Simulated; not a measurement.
# CaO (Fm-3m): Bi_Ca, q = 0

Wanted: the geometry of Bi_Ca at charge 0 in CaO (Fm-3m), and the states that it brings. We take a cell of 54 host atoms with 1 Ca taken out and 1 Bi put in.

Main program and level: unnamed code; plane-wave PAW DFT, r2SCAN; relaxation and single points of a defect supercell.

### Step 1. The starting structure

The cell holds 54 atoms: 26 Ca, 27 O and 1 Bi. Its edges and angles: a = 10.173 Å, b = 10.173 Å, c = 10.173 Å, α = 60.0°, β = 60.0°, γ = 60.0°. It derives from CaO (space group Fm-3m). Nearest the centre at fractional (0.667, 0.667, 0.333): Bi51 at 0.00 Å, O28 at 2.40 Å, O44 at 2.40 Å, O32 at 2.40 Å, O34 at 2.40 Å, O46 at 2.40 Å, O50 at 2.40 Å, Ca21 at 3.39 Å.

Structure file:

```xyz
54
Lattice="0.0000 7.1931 7.1931 7.1931 0.0000 7.1931 7.1931 7.1931 0.0000" Properties=species:S:1:pos:R:3 pbc="T T T"
Ca    0.0000    0.0000    0.0000
O     2.3977    2.3977    2.3977
Ca    2.3977    2.3977    0.0000
O     4.7954    4.7954    2.3977
Ca    4.7954    4.7954    0.0000
O     7.1931    7.1931    2.3977
Ca    2.3977    0.0000    2.3977
O     4.7954    2.3977    4.7954
Ca    4.7954    2.3977    2.3977
O     7.1931    4.7954    4.7954
Ca    7.1931    4.7954    2.3977
O     9.5908    7.1931    4.7954
Ca    4.7954    0.0000    4.7954
O     7.1931    2.3977    7.1931
Ca    7.1931    2.3977    4.7954
O     9.5908    4.7954    7.1931
Ca    9.5908    4.7954    4.7954
O    11.9885    7.1931    7.1931
Ca    0.0000    2.3977    2.3977
O     2.3977    4.7954    4.7954
Ca    2.3977    4.7954    2.3977
O     4.7954    7.1931    4.7954
Ca    4.7954    7.1931    2.3977
O     7.1931    9.5908    4.7954
Ca    2.3977    2.3977    4.7954
O     4.7954    4.7954    7.1931
Ca    4.7954    4.7954    4.7954
O     7.1931    7.1931    7.1931
Ca    7.1931    7.1931    4.7954
O     9.5908    9.5908    7.1931
Ca    4.7954    2.3977    7.1931
O     7.1931    4.7954    9.5908
Ca    7.1931    4.7954    7.1931
O     9.5908    7.1931    9.5908
Ca    9.5908    7.1931    7.1931
O    11.9885    9.5908    9.5908
Ca    0.0000    4.7954    4.7954
O     2.3977    7.1931    7.1931
Ca    2.3977    7.1931    4.7954
O     4.7954    9.5908    7.1931
Ca    4.7954    9.5908    4.7954
O     7.1931   11.9885    7.1931
Ca    2.3977    4.7954    7.1931
O     4.7954    7.1931    9.5908
Ca    4.7954    7.1931    7.1931
O     7.1931    9.5908    9.5908
Ca    7.1931    9.5908    7.1931
O     9.5908   11.9885    9.5908
Ca    4.7954    4.7954    9.5908
O     7.1931    7.1931   11.9885
Bi    7.1931    7.1931    9.5908
O     9.5908    9.5908   11.9885
Ca    9.5908    9.5908    9.5908
O    11.9885   11.9885   11.9885
```

Known beforehand: the electronic dielectric constant, 3.85, and the static one, 16.67, computed on the host (DFPT, PBEsol, on the r2SCAN cell), and a cell off the functional's own equilibrium shifts the ionic part.

The cell's shortest repeat is 10.2 Å.

The run is spin-polarised, with the moment locked to 1 μB.

### Step 2. Relaxation, r2SCAN

Random displacements of about 0.05 Å break the site symmetry at the start, so that the relaxation can reach a distorted minimum if there is one. Forces are taken at one point at (¼, ¼, ¼). The electron count is odd, so at least one spin is unpaired; this run locks the moment at 1 μB.

Input file q0_M1.relax/input.yaml:

```yaml
crystal:
  lattice:
    - [0.0, 2.39769239, 2.39769239]
    - [2.39769239, 0.0, 2.39769239]
    - [2.39769239, 2.39769239, 0.0]
  atoms:
    - { symbol: Ca, position: [0.0, 0.0, 0.0] }
    - { symbol: O, position: [0.5, 0.5, 0.5] }
  supercell: [3, 3, 3]
  defects: [{ substitution: { at: 50, symbol: Bi } }]
basis:
  ecutwfc: 500
  xc_grid: 2
hamiltonian:
  xc: r2scan
  pseudopotentials: { kind: paw, paw: { folder: soft_1 } }
kpoints:
  mp_grid: { grid: [1, 1, 1], shift: [0.25, 0.25, 0.25] }
magnetization:
  spin_polarized: true
  initial_magnetization: 1
  spin_locking: { lock_magnetization: hard }
scf:
  occupations: { method: fixed }
  max_iter: 100
output:
  forces: true
  charged_corrections: { epsilon: 3.85, static_epsilon: 16.67 }
relax:
  f_tol: 0.02
  max_steps: 80
  random_displacement: { amplitude: 0.05, seed: 9001 }
checkpoint:
  write: "../q0_M1.relax.run"
  compress: false
  write_wavefunctions: true
  write_every: 100000
```

Command:

```sh
dft run input.yaml --threads 4 --pin off --max-ram 7536MiB --backend cpu --events-out ev --progress --plain --runs-dir out
```

Numbers of over 12 decimals in the logs are rounded to 6 here.

What it wrote:

```text
[... repeated set-up lines and file paths are left out, and long positions are rounded to six places ...]
Warning: This run holds its total moment fixed (magnetization.spin_locking.lock_magnetization: hard) and mixes its density by anderson or broyden (scf.mixing.algorithm, typed or taken by auto). [...]
Engine: dft, aarch64-unknown-linux-gnu
Pseudopotentials: kind: paw
Pseudopotential: Ca, paw, valence charge 10, recommended cutoff 500 eV (meta_gga), soft_1/Ca.paw
Pseudopotential: O, paw, valence charge 6, recommended cutoff 500 eV (meta_gga), soft_1/O.paw
Pseudopotential: Bi, paw, valence charge 15, recommended cutoff 500 eV (meta_gga), soft_1/Bi.paw
Functional definition: r2SCAN
  parameter k0 = 0.174
  parameter k1 = 0.065
  parameter a1 = 4.9479
  exchange = r2scan_x(k0 = k0, k1 = k1, a1 = a1)
  correlation = r2scan_c
Crystal: 54 atoms, lattice volume = 744.345 Å³
Basis set: ecut = 500 eV, 18883 PW (Γ), exchange–correlation on 150×150×150 points (8 copies of the dense FFT grid, shifted against one another)
Bands: 273, of which v1, the nominal top of the filled ones, is band 219 counted from 1 (218 counted from 0)
Symmetry: 1 space group operations
k-points: 1
Non-local potential: Ca, projectors of the file, l = 0: 3, l = 1: 2, l = 2: 2
Non-local potential: O, projectors of the file, l = 0: 2, l = 1: 2, l = 2: 1
Non-local potential: Bi, projectors of the file, l = 0: 2, l = 1: 2, l = 2: 2, l = 3: 1
PAW form: soft (Blöchl's): semilocal exchange-correlation on the pseudo side does not see the compensation charge
PAW frozen core: Ca, regenerated for the run's functional (the file was generated under x = pbe(κ = 0.804, μ = 0.219515), c = pbe(β = 0.066725))
PAW frozen core: O, regenerated for the run's functional (the file was generated under x = pbe(κ = 0.804, μ = 0.219515), c = pbe(β = 0.066725))
PAW frozen core: Bi, regenerated for the run's functional (the file was generated under x = pbe(κ = 0.804, μ = 0.219515), c = pbe(β = 0.066725))
PAW one-centre angular grid: Ca, 302 points (default); XC on 160 Gauss nodes
PAW one-centre angular grid: O, 302 points (default); XC on 160 Gauss nodes
PAW one-centre angular grid: Bi, 590 points (default); XC on 160 Gauss nodes
Initial density: superposition of atomic densities (chi_scale 0.1, normalization cell, long waves kept (reshape's long-wave potential 0.29 eV rms))
Starting moments: Σ|m| = 1 μB on 54 of 54 sites
Initial wavefunctions: pseudopotential atomic-orbital guess
Functional: x = r2scan, c = r2scan; τ floored in thin density (d = 2e-4 eV/Å³)
SCF iter   1: F=—  HF=-75236.142519 eV  |F-HF|=—  |Δ(HF+E_count)|=         —  Δρ=4.49e-2 (↑4.49e-2 ↓4.41e-2)  dr2=7.64e1  dr2_τ=3.51e-1  dr2_m=1.07e-2  M=1.000 μB ∫|m|=1.017 μB  β_m=1.20  ethr=3.10e-3  ⟨swp⟩=10.0  Hψ=2320  notcnv=0  defer=108
preconditioner: auto → Resta (q_TF=auto, 2.497 Å⁻¹)  ε∞=3.2  [insulator: Δε(μ)=0.036 eV  Ē_g=18.196 eV  n_scr=180 (ndim 8)  ℏωp=26.7 eV  f_vac=0.000  ε∞_Penn≈3.2]
spin=Collinear: Resta preconditioning applied to the charge; magnetization (m = ρ↑ − ρ↓) channel mixes plain (no charge-response kernel on spin).
SCF iter   2: F=—  HF=-75226.038305 eV  |F-HF|=—  |Δ(HF+E_count)|=    1.01e1  Δρ=1.98e-2 (↑1.98e-2 ↓1.98e-2)  dr2=1.95e1  dr2_τ=2.26e-1  dr2_m=8.50e-4  M=1.000 μB ∫|m|=1.058 μB  β_m=1.20  ethr=3.10e-3  ⟨swp⟩=4.0  Hψ=1295  notcnv=0  defer=100  κ⁻¹=1.0e0(r=1)
SCF iter   3: F=—  HF=-75223.541288 eV  |F-HF|=—  |Δ(HF+E_count)|=    2.50e0  Δρ=1.20e-2 (↑1.19e-2 ↓1.20e-2)  dr2=6.90e0  dr2_τ=5.42e-2  dr2_m=2.46e-4  M=1.000 μB ∫|m|=1.086 μB  β_m=1.20  ethr=3.10e-3  ⟨swp⟩=2.0  Hψ=762  notcnv=0  defer=104  κ⁻¹=5.9e-2(r=2)
SCF iter   4: F=—  HF=-75223.774453 eV  |F-HF|=—  |Δ(HF+E_count)|=   2.33e-1  Δρ=5.45e-3 (↑5.45e-3 ↓5.00e-3)  dr2=7.62e-1  dr2_τ=1.19e-2  dr2_m=1.53e-2  M=1.000 μB ∫|m|=1.115 μB  β_m=1.20  ethr=1.58e-3  ⟨swp⟩=6.0  Hψ=966  notcnv=0  defer=103  κ⁻¹=1.0e-2(r=3)
SCF iter   5: F=—  HF=-75223.902920 eV  |F-HF|=—  |Δ(HF+E_count)|=   1.28e-1  Δρ=4.33e-3 (↑4.33e-3 ↓3.68e-3)  dr2=6.35e-1  dr2_τ=6.53e-3  dr2_m=7.12e-3  M=1.000 μB ∫|m|=1.097 μB  β_m=1.20  ethr=1.74e-4  ⟨swp⟩=3.5  Hψ=901  notcnv=0  defer=105  κ⁻¹=1.8e-3(r=4)
SCF iter   6: F=—  HF=-75223.891253 eV  |F-HF|=—  |Δ(HF+E_count)|=   1.17e-2  Δρ=3.00e-3 (↑2.99e-3 ↓3.00e-3)  dr2=2.77e-1  dr2_τ=3.20e-3  dr2_m=7.33e-4  M=1.000 μB ∫|m|=1.084 μB  β_m=1.20  ethr=1.45e-4  ⟨swp⟩=3.5  Hψ=739  notcnv=0  defer=105  κ⁻¹=1.6e-3(r=5)
SCF iter   7: F=—  HF=-75223.963115 eV  |F-HF|=—  |Δ(HF+E_count)|=   7.19e-2  Δρ=2.63e-3 (↑2.63e-3 ↓1.17e-3)  dr2=1.62e-1  dr2_τ=1.73e-3  dr2_m=1.11e-2  M=1.000 μB ∫|m|=1.096 μB  β_m=1.20  ethr=6.33e-5  ⟨swp⟩=4.0  Hψ=989  notcnv=0  defer=105  κ⁻¹=2.8e-4(r=6)
SCF iter   8: F=—  HF=-75223.974257 eV  |F-HF|=—  |Δ(HF+E_count)|=   1.11e-2  Δρ=1.62e-3 (↑1.62e-3 ↓6.14e-4)  dr2=6.96e-2  dr2_τ=5.51e-4  dr2_m=3.33e-3  M=1.000 μB ∫|m|=1.085 μB  β_m=1.20  ethr=3.70e-5  ⟨swp⟩=3.5  Hψ=842  notcnv=0  defer=105  κ⁻¹=1.2e-4(r=7)
SCF iter   9: F=—  HF=-75223.972978 eV  |F-HF|=—  |Δ(HF+E_count)|=   1.28e-3  Δρ=6.51e-4 (↑6.51e-4 ↓3.91e-4)  dr2=1.08e-2  dr2_τ=1.17e-4  dr2_m=3.41e-4  M=1.000 μB ∫|m|=1.086 μB  β_m=1.20  ethr=1.59e-5  ⟨swp⟩=4.0  Hψ=802  notcnv=0  defer=105  κ⁻¹=5.1e-5(r=8)
SCF iter  10: F=—  HF=-75223.974339 eV  |F-HF|=—  |Δ(HF+E_count)|=   1.36e-3  Δρ=1.63e-4 (↑1.63e-4 ↓1.58e-4)  dr2=4.91e-4  dr2_τ=1.45e-5  dr2_m=9.24e-6  M=1.000 μB ∫|m|=1.086 μB  β_m=1.20  ethr=2.47e-6  ⟨swp⟩=3.0  Hψ=912  notcnv=0  defer=105  κ⁻¹=3.1e-5(r=8)
SCF iter  11: F=—  HF=-75223.976099 eV  |F-HF|=—  |Δ(HF+E_count)|=   1.76e-3  Δρ=1.02e-4 (↑1.02e-4 ↓1.00e-4)  dr2=1.78e-4  dr2_τ=5.51e-6  dr2_m=1.39e-6  M=1.000 μB ∫|m|=1.086 μB  β_m=1.20  ethr=1.12e-7  ⟨swp⟩=2.5  Hψ=883  notcnv=0  defer=105  κ⁻¹=1.0e-5(r=8)
SCF iter  12: F=—  HF=-75223.976211 eV  |F-HF|=—  |Δ(HF+E_count)|=   1.12e-4  Δρ=3.97e-5 (↑3.97e-5 ↓3.80e-5)  dr2=2.86e-5  dr2_τ=6.57e-7  dr2_m=3.66e-7  M=1.000 μB ∫|m|=1.086 μB  β_m=1.20  ethr=4.07e-8  ⟨swp⟩=2.0  Hψ=839  notcnv=0  defer=105  κ⁻¹=1.9e-5(r=8)
SCF iter  13: F=—  HF=-75223.976221 eV  |F-HF|=—  |Δ(HF+E_count)|=   9.80e-6  Δρ=1.32e-5 (↑1.32e-5 ↓1.29e-5)  dr2=4.29e-6  dr2_τ=5.35e-8  dr2_m=7.48e-8  M=1.000 μB ∫|m|=1.086 μB  β_m=1.20  ethr=2.29e-9  ⟨swp⟩=5.0  Hψ=1432  notcnv=0  κ⁻¹=5.8e-6(r=8)
SCF iter  14: F=-75223.976222 eV  HF=-75223.976222 eV  |F-HF|=3.64e-7  |Δ(HF+E_count)|=   8.97e-7  Δρ=6.75e-6 (↑6.75e-6 ↓6.17e-6)  dr2=1.19e-6  dr2_τ=2.12e-8  dr2_m=1.95e-8  M=1.000 μB ∫|m|=1.086 μB  ethr=9.83e-10  ⟨swp⟩=3.5  Hψ=1377  notcnv=0
SCF 1 converged in 14 iterations: F = -75223.976222 eV  dr2 = 1.19e-6
[...]
relax step  14: F+E_penalty+E_count = -75225.16772407 eV  Δ(F+E_penalty+E_count) = +1.566e-5 eV  max|allowed force component| = 5.552e-2 eV/Å  Δτ_max = 0.0180 Å  (8 SCF iters, rejected (line search))
relax step  15: F+E_penalty+E_count = -75225.16798485 eV  Δ(F+E_penalty+E_count) = -2.451e-4 eV  max|allowed force component| = 3.188e-2 eV/Å  Δτ_max = 0.0077 Å  (8 SCF iters, accepted)
relax step  16: F+E_penalty+E_count = -75225.16781478 eV  Δ(F+E_penalty+E_count) = +1.701e-4 eV  max|allowed force component| = 3.707e-2 eV/Å  Δτ_max = 0.0123 Å  (8 SCF iters, dr2 threshold 1.02e-6 eV, rejected (line search))
SCF iter   1: F=—  HF=-75225.166376 eV  |F-HF|=—  |Δ(HF+E_count)|=         —  Δρ=2.35e-4 (↑2.35e-4 ↓2.22e-4)  dr2=7.18e-4  dr2_τ=3.17e-3  dr2_m=7.80e-5  M=1.000 μB ∫|m|=1.131 μB  β_m=1.20  ethr=1.56e-6  ⟨swp⟩=6.0  Hψ=1416  notcnv=0  defer=105
SCF iter   2: F=—  HF=-75225.166824 eV  |F-HF|=—  |Δ(HF+E_count)|=   4.48e-4  Δρ=1.50e-4 (↑1.50e-4 ↓1.29e-4)  dr2=4.00e-4  dr2_τ=8.02e-6  dr2_m=3.26e-6  M=1.000 μB ∫|m|=1.131 μB  β_m=1.20  ethr=1.64e-7  ⟨swp⟩=2.0  Hψ=1017  notcnv=0  defer=105  κ⁻¹=1.0e0(r=1)
SCF iter   3: F=—  HF=-75225.166815 eV  |F-HF|=—  |Δ(HF+E_count)|=   9.79e-6  Δρ=9.33e-5 (↑9.33e-5 ↓8.99e-5)  dr2=1.97e-4  dr2_τ=2.97e-6  dr2_m=1.12e-7  M=1.000 μB ∫|m|=1.130 μB  β_m=1.20  ethr=9.16e-8  ⟨swp⟩=2.0  Hψ=834  notcnv=0  defer=92  κ⁻¹=1.4e-2(r=2)
SCF iter   4: F=—  HF=-75225.166825 eV  |F-HF|=—  |Δ(HF+E_count)|=   9.95e-6  Δρ=3.17e-5 (↑2.06e-5 ↓3.17e-5)  dr2=1.80e-5  dr2_τ=2.70e-7  dr2_m=1.04e-6  M=1.000 μB ∫|m|=1.130 μB  β_m=1.20  ethr=4.50e-8  ⟨swp⟩=2.0  Hψ=839  notcnv=0  defer=92  κ⁻¹=1.5e-3(r=3)
SCF iter   5: F=—  HF=-75225.168289 eV  |F-HF|=—  |Δ(HF+E_count)|=   1.46e-3  Δρ=1.04e-5 (↑1.04e-5 ↓1.04e-5)  dr2=3.07e-6  dr2_τ=4.06e-8  dr2_m=3.81e-8  M=1.000 μB ∫|m|=1.130 μB  β_m=1.20  ethr=4.13e-9  ⟨swp⟩=3.0  Hψ=923  notcnv=0  defer=92  κ⁻¹=4.1e-4(r=4)
SCF iter   6: F=—  HF=-75225.168289 eV  |F-HF|=—  |Δ(HF+E_count)|=   2.77e-7  Δρ=6.04e-6 (↑5.93e-6 ↓6.04e-6)  dr2=9.96e-7  dr2_τ=1.25e-8  dr2_m=1.45e-8  M=1.000 μB ∫|m|=1.130 μB  β_m=1.20  ethr=7.02e-10  ⟨swp⟩=2.0  Hψ=837  notcnv=0  defer=92  κ⁻¹=1.3e-4(r=5)
SCF iter   7: F=—  HF=-75225.168290 eV  |F-HF|=—  |Δ(HF+E_count)|=   5.14e-7  Δρ=2.23e-6 (↑2.19e-6 ↓2.23e-6)  dr2=1.02e-7  dr2_τ=2.09e-9  dr2_m=2.02e-9  M=1.000 μB ∫|m|=1.130 μB  β_m=1.20  ethr=2.28e-10  ⟨swp⟩=2.0  Hψ=837  notcnv=0  defer=92  κ⁻¹=2.3e-5(r=6)
SCF iter   8: F=-75225.168290 eV  HF=-75225.168290 eV  |F-HF|=1.16e-8  |Δ(HF+E_count)|=   7.70e-8  Δρ=1.24e-6 (↑1.24e-6 ↓1.23e-6)  dr2=2.11e-8  dr2_τ=6.99e-10  dr2_m=1.01e-10  M=1.000 μB ∫|m|=1.130 μB  ethr=2.29e-11  ⟨swp⟩=3.5  Hψ=1477  notcnv=0
SCF 17 converged in 8 iterations: F = -75225.168290 eV  dr2 = 2.11e-8
relax step  17: F+E_penalty+E_count = -75225.16829001 eV  Δ(F+E_penalty+E_count) = -3.052e-4 eV  max|allowed force component| = 6.467e-3 eV/Å  Δτ_max = 0.0050 Å  (8 SCF iters, accepted)
NSCF: frozen V_eff on 1 k-points
the band table was solved once a step of the walk had ended and its energy, with any forces and stress, was formed, with the checks that follow a solve (2472 applications of the Hamiltonian). They found nothing against the state; [...]
iter 1 solved again at ethr=4.83e-12 eV; its pass at ethr=3.10e-3 eV (dr2=2.11e-8 eV) is discarded
SCF iter   1: F=—  HF=-75225.168290 eV  |F-HF|=—  |Δ(HF+E_count)|=         —  Δρ=1.24e-6 (↑1.24e-6 ↓1.23e-6)  dr2=2.11e-8  dr2_τ=6.99e-10  dr2_m=1.01e-10  M=1.000 μB ∫|m|=1.130 μB  β_m=1.20  ethr=4.83e-12  ⟨swp⟩=1.0  Hψ=1516  notcnv=0
SCF iter   2: F=-75225.168290 eV  HF=-75225.168290 eV  |F-HF|=7.48e-9  |Δ(HF+E_count)|=   6.17e-9  Δρ=9.15e-7 (↑9.15e-7 ↓8.99e-7)  dr2=1.19e-8  dr2_τ=3.83e-10  dr2_m=8.02e-12  M=1.000 μB ∫|m|=1.130 μB  ethr=4.83e-12  ⟨swp⟩=2.0  Hψ=983  notcnv=0
SCF 18 converged in 2 iterations: F = -75225.168290 eV  dr2 = 1.19e-8
NSCF: frozen V_eff on 1 k-points
the band table was solved once a step of the walk had ended and its energy, with any forces and stress, was formed, with the checks that follow a solve (1755 applications of the Hamiltonian). They found nothing against the state; [...]
SCF converged after 2 iterations
Stability not checked: this state was not tested for a lower state beside it, because the mixer in use, unlike msr1, does not test its closes by its own steps (another_mixer; see scf.mixing.algorithm and scf.lower_state_search)
Magnetization: 1.0000 μB (219.0000 up, 218.0000 down)
Absolute magnetization: 1.1449 μB (∫|ρ↑−ρ↓|, with the PAW one-centre terms)
Spin contamination: 0.0053 ħ² per cell (⟨S²⟩ above its minimum at these occupations)
Per-site moments (μB) at R_I (Å): [(0.00111795, 0.968610), (-0.000308294, 0.976970), (9.069187798434063e-5, 0.987943), [... 51 left out ...]
Free energy (F): -75225.168290 eV
Harris-Foulkes:  -75225.168290 eV  (|F-HF|=7.48e-9)
Internal energy: -75225.168290 eV  (E = F + TS)
E sigma→0 (E₀):  -75225.168290 eV
Fermi energy:    11.069144 (↑ 11.069144, ↓ 8.162382) eV
--- Per-component energies (eV) ---
  E_band       = -2943.977076
  E_kinetic    = 11527.446154
  E_local      = -24353.049090  (includes V_loc(G=0)·N_el)
  E_nonlocal   = 4136.387255
  E_hartree    = 8129.147739
  E_xc         = -5421.332617
  E_vxc        = -7661.327093  (∫ρ·V_xc dr)
  E_paw        = -37781.804512  (= ΣΔE_a)
  E_vpaw       = -3322.703198  (= ΣTr[D̂ρ^β])
  E_aug_tail   = 0.007336  (compensation charges beyond the density's cutoff)
  E_vtau       = 470.966089  (kinetic-family band-sum trace: ∫τ·v_τ [+ j·A + Jᵃ·Aᵃ] dr)
  E_ewald      = -31456.246202
  E_core_change = -5.724353  (= ΣΔE_core)
  E_smearing   = -0.000000  (= −TS)
  E_closure    = 0.000000  (closes the sum)
  Σ components = -75225.168290   (vs F -75225.168290, Δ=0.00e0)
--- Forces (eV/Å), atoms counted from 1 ---
  atom   1  Ca     0.00010424    -0.00322018     0.00091173
  atom   2  O      0.00064159    -0.00226775    -0.00089024
  [... 25 atoms left out ...]
  atom  28  O      0.00139052     0.00103533    -0.00173127
  [... 3 atoms left out ...]
  atom  32  O     -0.00003512    -0.00203874    -0.00019508
  atom  33  Ca     0.00236311     0.00393801     0.00085950
  atom  34  O     -0.00216013    -0.00025855    -0.00236932
  atom  35  Ca    -0.00401367    -0.00067186     0.00307233
  [... 8 atoms left out ...]
  atom  44  O     -0.00034580     0.00085897     0.00217489
  atom  45  Ca     0.00034635     0.00170948    -0.00545884
  atom  46  O      0.00110831    -0.00209419    -0.00178959
  [... 3 atoms left out ...]
  atom  50  O      0.00146446    -0.00169925     0.00212114
  atom  51  Bi     0.00685605     0.00167669    -0.00048812
  [... 3 atoms left out ...]
  max |Σ_I F_I| component: 2.09e-2 eV/Å
--- Band table (eV) ---
  k-point 0 ↑: bands = ["-31.3945", "-31.3739", "-31.3641", "-31.3465", [... 265 left out ...] "16.1200", "16.1405", "16.1411", "16.1805"]
  k-point 0 ↓: bands = ["-31.3941", "-31.3737", "-31.3639", "-31.3462", [... 265 left out ...] "16.1243", "16.1451", "16.1468", "16.1845"]
--- Relaxed structure (17 steps of the walk, 13 accepted, 0 SCFs on fresh bases) ---
  F+E_penalty+E_count = -75225.16829001 eV   max|allowed force component| = 6.467e-3 eV/Å
  atoms:
    - { symbol: Ca, position: [-0.000946, -0.000449, 0.000635] }
    - { symbol: O, position: [0.170094, 0.162778, 0.166978] }
    [... 25 atoms left out ...]
    - { symbol: O, position: [0.495058, 0.499105, 0.505132] }
    [... 3 atoms left out ...]
    - { symbol: O, position: [0.495036, 0.838693, 0.165640] }
    - { symbol: Ca, position: [0.330709, 0.667364, 0.333824] }
    - { symbol: O, position: [0.473252, 0.855416, 0.521786] }
    - { symbol: Ca, position: [0.330395, 0.671034, 0.668840] }
    [... 8 atoms left out ...]
    - { symbol: O, position: [0.859310, 0.478456, 0.145050] }
    - { symbol: Ca, position: [0.670486, 0.333234, 0.329686] }
    - { symbol: O, position: [0.837581, 0.495090, 0.501211] }
    [... 3 atoms left out ...]
    - { symbol: O, position: [0.837496, 0.834687, 0.161672] }
    - { symbol: Bi, position: [0.666286, 0.666847, 0.333428] }
    [... 3 atoms left out ...]
```

Wall time 11 min (4 threads of Arm Neoverse V1, shared host); peak memory 3.2 GiB; 42 min of CPU time.

The steps of the relaxation:

| step | energy less that of the first step (eV) | largest force component (eV/Å) |
| --- | --- | --- |
| 1 | 0.0000 | 0.8331 |
| 2 | 0.2973 | 1.5478 |
| 3 | -0.7807 | 0.7631 |
| 4 | -0.9936 | 0.3252 |
| 5 | -1.0717 | 0.2038 |
| 6 | -1.0919 | 0.1846 |
| 7 | -1.1136 | 0.1023 |
| 8 | -1.1292 | 0.1186 |
| 9 | -1.1407 | 0.1482 |
| 10 | -1.1879 | 0.0661 |
| 11 | -1.1915 | 0.0286 |
| 12 | -1.1915 | 0.0554 |
| 13 | -1.1915 | 0.0286 |
| 14 | -1.1915 | 0.0555 |
| 15 | -1.1918 | 0.0319 |
| 16 | -1.1916 | 0.0371 |
| 17 | -1.1921 | 0.0065 |

Relaxation steps 2, 12, 14, 16 were tried and not accepted.

The atoms that moved most (Å, from the sites as typed, ahead of the random displacement, the mean shift of all atoms taken out):

| atom | dx | dy | dz | length |
| --- | --- | --- | --- | --- |
| O34 | 0.313 | -0.034 | -0.033 | 0.317 |
| O44 | -0.313 | 0.034 | 0.033 | 0.316 |
| Ca23 | 0.091 | 0.002 | 0.002 | 0.091 |
| Ca7 | -0.091 | -0.002 | -0.002 | 0.091 |
| O46 | -0.029 | 0.041 | -0.004 | 0.051 |
| O32 | 0.029 | -0.041 | 0.004 | 0.050 |
| O50 | -0.029 | -0.004 | 0.041 | 0.050 |
| O28 | 0.028 | 0.004 | -0.041 | 0.050 |

The largest force component ends at 0.0065 eV/Å, within the tolerance of 0.02 eV/Å. The energy fell by 1.19 eV, counted from the randomly displaced start.

Neighbours of Bi51 at the end:

| atom | distance (Å) |
| --- | --- |
| O28 | 2.438 |
| O32 | 2.439 |
| O50 | 2.439 |
| O46 | 2.439 |
| O44 | 2.711 |
| O34 | 2.712 |
| Ca45 | 3.392 |
| Ca49 | 3.392 |
| Ca53 | 3.393 |
| Ca39 | 3.393 |
| Ca33 | 3.409 |
| Ca15 | 3.409 |
| Ca47 | 3.411 |
| Ca37 | 3.411 |
| Ca13 | 3.414 |
| Ca9 | 3.414 |

(Continued in part 2 of 2.)

[Logs are printed without paths, hosts, clocks, repeated set-up lines and the standing remarks that a program may print on its own settings, such as how far it seeks lower states.]

[Hosts, paths, dates, database ids (printed as entryN), source tags and the programs' standing remarks are cut or masked in the printed files.]

[A defect's name tells the site on which it was built; relaxed atoms can leave that site.]

[For some hosts the program warned that the k-mesh of the response run may be too coarse for force constants and the static dielectric constant; such warnings are not shown here.]
